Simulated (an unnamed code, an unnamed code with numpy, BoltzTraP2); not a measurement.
# ZnO: deformation potentials from strained cells

What does a small strain do to the gap and valleys of ZnO?

Method: DFT PBE, scalar-relativistic, plane waves, PAW, in the unnamed code.

Experimental background.

“Electronic structure of alkaline earth and post-transition metal oxides” (2009, arxiv:0908.1581) quotes from earlier work for ZnO, wurtzite (bulk crystal): band gap (literature experimental gap) 3.37 eV [Literature value based on experiment; another listed experimental value is 3.3 eV].

Most raw output is cut from this account.

## Step 1: Set-up

Symmetry: P6_3mc, No. 186, hexagonal system. The conventional cell has a = 3.249 Å, b = 3.249 Å, c = 5.206 Å, α = 90.00°, β = 90.00°, γ = 120.00°. Nearest to Zn lie 4 O at 1.97 to 1.98 Å. Nearest to O lie 4 Zn at 1.97 to 1.98 Å. Farther neighbours and most contacts between anions are not listed.

## Step 2: Run at the given cell

The cell keeps its given size, so that the results do not carry the functional's error in volume. The ions relax in it.

Contents of input.yaml:

```yaml
crystal:
  lattice:
    - [3.249308, 0.0, 0.0]
    - [-1.624654, 2.813983, 0.0]
    - [0.0, 0.0, 5.205709]
  atoms:
    - { symbol: Zn, position: [0.333333, 0.666667, 0.5] }
    - { symbol: Zn, position: [0.666667, 0.333333, 0.0] }
    - { symbol: O, position: [0.666667, 0.333333, 0.37901] }
    - { symbol: O, position: [0.333333, 0.666667, 0.87901] }
kpoints:
  mp_grid: { grid: [9, 9, 6] }
hamiltonian:
  xc: pbe
scf:
  occupations: { method: gaussian, width: 0.02 }
output:
  forces: true
  stress: true
  eigenvalues: true
  populations: true
  write_density: true
  write_potential: true
  elf: true
  volumetric_format: npy
relax:
  adjacent_minimum: "off"
  f_tol: 0.001
  max_steps: 60
```

On the command line:

```
dft run input.yaml --threads 2 --pin off --max-ram 5120MiB --backend cpu --events-out ev --progress --plain --runs-dir out
```

Elapsed: 10 s, on 2 threads of Arm Neoverse V2, shared host; peak memory 0.38 GiB; 20 s of CPU time.

Relaxation path:

```csv
step,energy less that of the first step (eV),largest force component (eV/Å)
1,0.0000,0.0698
2,-0.0002,0.0563
3,-0.0007,0.0023
4,-0.0007,0.0024
5,-0.0007,0.0001
```

The run keeps the 12 symmetry operations that it works with, so distortions that break them were not tested.

The relaxed structure:

```xyz
4
Lattice="3.2493 0.0000 0.0000 -1.6247 2.8140 0.0000 0.0000 0.0000 5.2057" Properties=species:S:1:pos:R:3 pbc="T T T"
Zn    0.0000    1.8760    2.5976
Zn    1.6247    0.9380   -0.0053
O     1.6247    0.9380    1.9783
O     0.0000    1.8760    4.5812
```

Numbers from this step:

| Item | Value |
| --- | --- |
| free energy | -7773.6672 eV |
| pressure | 4.901 GPa |
| energy per atom | -1943.4168 eV |
| volume per atom | 11.90 Å³ |
| VBM k | 0, 0, 0 |
| CBM k | 0, 0, 0 |
| gap on the ground-state mesh | 0.8035 eV |
| direct gap on the ground-state mesh | 0.8035 eV |

First to last step the energy falls by 0.001 eV; the largest move, 0.005 Å, is that of O3 and 3 other atoms alike.

## Step 3: Curvature at the band edges

The curvature is taken from levels at small steps around each extremum, in 13 directions and at two step lengths.

Contents of input.yaml:

```yaml
crystal:
  lattice:
    - [3.2493078425, 0.0, 0.0]
    - [-1.6246539213, 2.8139831364, 0.0]
    - [0.0, 0.0, 5.205709]
  atoms:
    - { symbol: Zn, position: [0.3333333333, 0.6666666667, 0.4989844653] }
    - { symbol: Zn, position: [0.6666666667, 0.3333333333, -0.0010155347] }
    - { symbol: O, position: [0.6666666667, 0.3333333333, 0.3800255347] }
    - { symbol: O, position: [0.3333333333, 0.6666666667, 0.8800255347] }
kpoints:
  mp_grid: { grid: [9, 9, 6] }
hamiltonian:
  xc: pbe
scf:
  occupations: { method: gaussian, width: 0.01 }
  n_extra_bands: 10
output:
  eigenvalues: true
  eigenstates:
    kpoints:
      - [0.0, 0.0, 0.0]
      - [0.004137147, -0.002068574, 0.0]
      - [0.0, 0.003582875, 0.0]
      - [0.0, 0.0, 0.006628115]
      - [0.002925405, 0.001070772, 0.0]
      - [0.002925405, -0.003996177, 0.0]
      - [0.002925405, -0.001462702, 0.004686785]
      - [0.002925405, -0.001462702, -0.004686785]
      [... 98 more points cut here ...]
checkpoint:
  read: start.run
  write: ck
  compress: false
  write_wavefunctions: false
  write_every: 100000
```

Wall time 6.2 s (2 threads); peak memory 0.35 GiB; 12 s of CPU time.

This step gave:

* free energy: -7773.6673 eV
* gap: 0.8036 eV
* gap on the ground-state mesh: 0.8036 eV
* direct gap on the ground-state mesh: 0.8036 eV
* least direct gap at the extrema: 0.8036 eV

Principal masses from central differences at 0.008 and 0.03 1/Å; none where several bands meet, where no mass tensor could be fitted or where the gap at the point is too small for a parabola. Band extrema:

| band | point | k1 | k2 | k3 | valleys in the zone | degeneracy | E - E_VBM (eV) | direct gap there (eV) | m1 (m_e) | m2 (m_e) | m3 (m_e) | DOS mass of one valley (m_e) | conductivity mass (m_e) | non-parabolicity (1/eV) |
| --- | --- | --- | --- | --- | --- | --- | --- | --- | --- | --- | --- | --- | --- | --- |
| conduction | Γ | 0 | 0 | 0 | 1 | 1 | 0.8036 | 0.8036 | 0.145 | 0.145 | 0.148 | 0.146 | 0.146 | - |
| valence | Γ | 0 | 0 | 0 | 1 | 2 | 0 | 0.8036 | - | - | - | - | - | - |

The refined gap is 0.804 eV, within a few meV of the value on the ground-state mesh.

## Step 4: Strained cell: uniform, +0.5 %

Uniform scaling of the cell gives the volume potentials and the stiffness against it.

The cell differs from the one that the last finished run ended in (a 3.249 → 3.266 Å, b 3.249 → 3.266 Å, c 5.206 → 5.232 Å).

Contents of input.yaml:

```yaml
crystal:
  lattice:
    - [3.2655543818, 0.0, 0.0]
    - [-1.6327771909, 2.828053052, 0.0]
    - [0.0, 0.0, 5.231737545]
  atoms:
    - { symbol: Zn, position: [0.3333333333, 0.6666666667, 0.4989844653] }
    - { symbol: Zn, position: [0.6666666667, 0.3333333333, -0.0010155347] }
    - { symbol: O, position: [0.6666666667, 0.3333333333, 0.3800255347] }
    - { symbol: O, position: [0.3333333333, 0.6666666667, 0.8800255347] }
kpoints:
  mp_grid: { grid: [9, 9, 4] }
hamiltonian:
  xc: pbe
scf:
  occupations: { method: gaussian, width: 0.01 }
  n_extra_bands: 8
output:
  forces: true
  stress: true
  eigenvalues: true
  eigenstates: { kpoints: [[0.0, 0.0, 0.0], [0.0, 0.0, 0.0]] }
  write_potential: true
  volumetric_format: npy
relax:
  adjacent_minimum: "off"
  f_tol: 0.002
  max_steps: 30
```

The job ended after 2.8 s (2 threads; peak memory 0.35 GiB; 5.3 s of CPU time).

Hardly anything moved in the relaxation; the energy changed by under 0.2 meV an atom.

A gap read on the k-mesh alone can miss the band edges.

From the run's Fermi level; bands 1 to 18 are filled. Levels at the listed points:

```
k1  k2  k3  band 16 (eV)  band 17 (eV)  band 18 (eV)  band 19 (eV)  band 20 (eV)  band 21 (eV)
 0   0   0       -0.4724       -0.3914       -0.3914        0.3913         4.771         7.815
 0   0   0       -0.4724       -0.3914       -0.3914        0.3913         4.771         7.815
```

The pressure is 2.72 GPa.

## Step 5: Strained cell: uniform, -0.5 %

The same strain reversed: the difference of the two runs gives the linear term.

The cell differs from the one that the last finished run ended in (a 3.266 → 3.233 Å, b 3.266 → 3.233 Å, c 5.232 → 5.180 Å).

input.yaml: that of step 4 with these lines changed.

```diff
@@ -2,5 +2,5 @@
   lattice:
-    - [3.2655543818, 0.0, 0.0]
-    - [-1.6327771909, 2.828053052, 0.0]
-    - [0.0, 0.0, 5.231737545]
+    - [3.2330613033, 0.0, 0.0]
+    - [-1.6165306517, 2.7999132207, 0.0]
+    - [0.0, 0.0, 5.179680455]
   atoms:
```

Elapsed: 3.8 s, on 2 threads; peak memory 0.35 GiB.

No atom moved by 0.005 Å in the relaxation.

From the run's Fermi level; bands 1 to 18 are filled. Levels at the listed points:

| k1 | k2 | k3 | band 16 (eV) | band 17 (eV) | band 18 (eV) | band 19 (eV) | band 20 (eV) | band 21 (eV) |
| --- | --- | --- | --- | --- | --- | --- | --- | --- |
| 0 | 0 | 0 | -0.506 | -0.4127 | -0.4127 | 0.4126 | 4.861 | 7.892 |
| 0 | 0 | 0 | -0.506 | -0.4127 | -0.4127 | 0.4126 | 4.861 | 7.892 |

The pressure is 7.23 GPa.

## Step 6: Strained cell: along x, +0.5 %

A stretch along x gives the potentials and stresses for that axis.

The cell differs from the one that the last finished run ended in (a 3.233 → 3.266 Å, b 3.233 → 3.253 Å, c 5.180 → 5.206 Å).

input.yaml: that of step 5 with these lines changed.

```diff
@@ -2,5 +2,5 @@
   lattice:
-    - [3.2330613033, 0.0, 0.0]
-    - [-1.6165306517, 2.7999132207, 0.0]
-    - [0.0, 0.0, 5.179680455]
+    - [3.2655543818, 0.0, 0.0]
+    - [-1.6327771909, 2.8139831364, 0.0]
+    - [0.0, 0.0, 5.205709]
   atoms:
```

Elapsed: 15 s, on 2 threads; peak memory 0.4 GiB.

No atom moved by 0.005 Å in the relaxation.

From the run's Fermi level; bands 1 to 18 are filled. Levels at the listed points:

```csv
k1,k2,k3,band 16 (eV),band 17 (eV),band 18 (eV),band 19 (eV),band 20 (eV),band 21 (eV)
0,0,0,-0.4874,-0.4095,-0.3968,0.3968,4.787,7.857
0,0,0,-0.4874,-0.4095,-0.3968,0.3968,4.787,7.857
```

## Step 7: Strained cell: along x, -0.5 %

The cell differs from the one that the last finished run ended in (a 3.266 → 3.233 Å, b 3.253 → 3.245 Å, γ 120.1 → 119.9°).

input.yaml: that of step 6 with these lines changed.

```diff
@@ -2,4 +2,4 @@
   lattice:
-    - [3.2655543818, 0.0, 0.0]
-    - [-1.6327771909, 2.8139831364, 0.0]
+    - [3.2330613033, 0.0, 0.0]
+    - [-1.6165306517, 2.8139831364, 0.0]
     - [0.0, 0.0, 5.205709]
```

Elapsed: 14 s, on 2 threads; peak memory 0.4 GiB; 28 s of CPU time.

Hardly anything moved in the relaxation; the energy changed by under 0.2 meV an atom.

From the run's Fermi level; bands 1 to 18 are filled. Levels at the listed points:

```
k1  k2  k3  band 16 (eV)  band 17 (eV)  band 18 (eV)  band 19 (eV)  band 20 (eV)  band 21 (eV)
 0   0   0        -0.497       -0.4129       -0.4008        0.4008         4.838         7.843
 0   0   0        -0.497       -0.4129       -0.4008        0.4008         4.838         7.843
```

## Step 8: Strained cell: along z, +0.5 %

A stretch along z gives the potentials and stresses for that axis.

The cell differs from the one that the last finished run ended in (a 3.233 → 3.249 Å, c 5.206 → 5.232 Å; other edges change by under 0.2 %).

input.yaml: that of step 7 with these lines changed.

```diff
@@ -2,5 +2,5 @@
   lattice:
-    - [3.2330613033, 0.0, 0.0]
-    - [-1.6165306517, 2.8139831364, 0.0]
-    - [0.0, 0.0, 5.205709]
+    - [3.2493078425, 0.0, 0.0]
+    - [-1.6246539213, 2.8139831364, 0.0]
+    - [0.0, 0.0, 5.231737545]
   atoms:
```

The job ended after 7.4 s (2 threads; peak memory 0.35 GiB).

From the run's Fermi level; bands 1 to 18 are filled. Levels at the listed points:

```
k1  k2  k3  band 16 (eV)  band 17 (eV)  band 18 (eV)  band 19 (eV)  band 20 (eV)  band 21 (eV)
 0   0   0       -0.4827       -0.3951       -0.3951         0.395         4.822         7.801
 0   0   0       -0.4827       -0.3951       -0.3951         0.395         4.822         7.801
```

## Step 9: Strained cell: along z, -0.5 %

The cell differs from the one that the last finished run ended in (c 5.232 → 5.180 Å).

input.yaml: that of step 8 with these lines changed.

```diff
@@ -4,3 +4,3 @@
     - [-1.6246539213, 2.8139831364, 0.0]
-    - [0.0, 0.0, 5.231737545]
+    - [0.0, 0.0, 5.179680455]
   atoms:
```

Wall time 7.4 s (2 threads); peak memory 0.36 GiB.

From the run's Fermi level; bands 1 to 18 are filled. Levels at the listed points:

```csv
k1,k2,k3,band 16 (eV),band 17 (eV),band 18 (eV),band 19 (eV),band 20 (eV),band 21 (eV)
0,0,0,-0.497,-0.4084,-0.4084,0.4083,4.809,7.906
0,0,0,-0.497,-0.4084,-0.4084,0.4083,4.809,7.906
```

## Step 10: Deformation potentials

Levels of different cells share no zero. Differences between bands need none; single edges are taken against the potential at the nuclei.

This step: DFT PBE, scalar-relativistic, plane waves, PAW (unnamed code with numpy post-processing).

This step gave:

```
modulus for uniform scaling (Voigt)     : 150.4 GPa
conduction volume potential             : -4.046 eV, from the electrostatic potential at the nuclei
valence volume potential                : -2.628 eV, from the electrostatic potential at the nuclei
longitudinal constants                  : 205, 205, 213.9 GPa, along x, y and z of the run's Cartesian frame, ions relaxed
effective acoustic potentials           : 4.14, 2.66 eV, electrons and holes, as the scattering model takes them: the volume part, with a shear part where a uniaxial potential or b and d were obtained; below cubic symmetry the r.m.s. over the strain directions that were run, each counted once
bulk modulus                            : 150.4 GPa
volume deformation potential of the gap : -1.418 eV, dE_gap/dlnV
pressure coefficient of the gap         : 9.5 meV/GPa
```

Central differences at +-0.005; hydro per unit volume strain; mean over a degenerate set; potential at the nuclei: smooth potential under a Gaussian of 0.2 Å, mean over atoms; neither reference gives absolute potentials. Deformation, by row:

```
strain        band  point  kx (Å⁻¹)  ky (Å⁻¹)  kz (Å⁻¹)  dE/d(strain), from the electrostatic potential at the nuclei (eV)  the same from the deepest semicore band (eV)  lowest branch less the mean (eV)  highest branch less the mean (eV)
 hydro  conduction      Γ         0         0         0                                                             -4.046                                             -                                 -                                  -
 hydro     valence      Γ         0         0         0                                                             -2.628                                             -                                 0                                  0
    xx  conduction      Γ         0         0         0                                                              -3.87                                             -                                 -                                  -
    xx     valence      Γ         0         0         0                                                             -3.092                                             -                            -1.238                              1.238
    zz  conduction      Γ         0         0         0                                                               -4.4                                             -                                 -                                  -
    zz     valence      Γ         0         0         0                                                             -1.736                                             -                                 0                                  0
```

One per cent more volume, by uniform scaling, moves the gap of 0.80 eV by -14 meV.

## Step 11: Outcome

```
modulus for uniform scaling (Voigt)     : 150.4 GPa
conduction volume potential             : -4.046 eV, from the electrostatic potential at the nuclei
valence volume potential                : -2.628 eV, from the electrostatic potential at the nuclei
longitudinal constants                  : 205, 205, 213.9 GPa, along x, y and z of the run's Cartesian frame, ions relaxed
effective acoustic potentials           : 4.14, 2.66 eV, electrons and holes, as the scattering model takes them: the volume part, with a shear part where a uniaxial potential or b and d were obtained; below cubic symmetry the r.m.s. over the strain directions that were run, each counted once
bulk modulus                            : 150.4 GPa
volume deformation potential of the gap : -1.418 eV, dE_gap/dlnV
pressure coefficient of the gap         : 9.5 meV/GPa
```

The gap changes by -1.42 eV per unit of uniform volume strain, and by 10 meV per GPa of hydrostatic pressure. Uniform shrinking of the cell opens the gap. Differences between bands need no reference. Shifts of a single edge depend on the reference, and the one used here is not absolute. The cell is held at the given size, where this functional leaves a pressure of 4.9 GPa; gaps, masses and elastic constants belong to that cell. Heavy hole masses rest on level differences of a few meV, which the changing plane-wave count disturbs at this cutoff; they can be off by a quarter.

Calculation against experiment:

```
                 quantity  measured              PBE
band gap (least gap) (eV)      3.37  0.80 (-2.57 eV)
```

Measured values from arxiv:0908.1581 (2009).

**Verdict.** The band gap is off by -2.57 eV: a clear miss. Local and semilocal functionals usually give gaps below the measured ones. Zero-point and thermal motion shift the measured gap.

[Launcher and loader lines and one remark on files are left out of these logs.]

[Logs are printed without paths, hosts, clocks, repeated set-up lines and the standing remarks that a program may print on its own settings, such as how far it seeks lower states.]

[Hosts, paths, dates, database ids (printed as entryN), source tags and the programs' standing remarks are cut or masked in the printed files.]
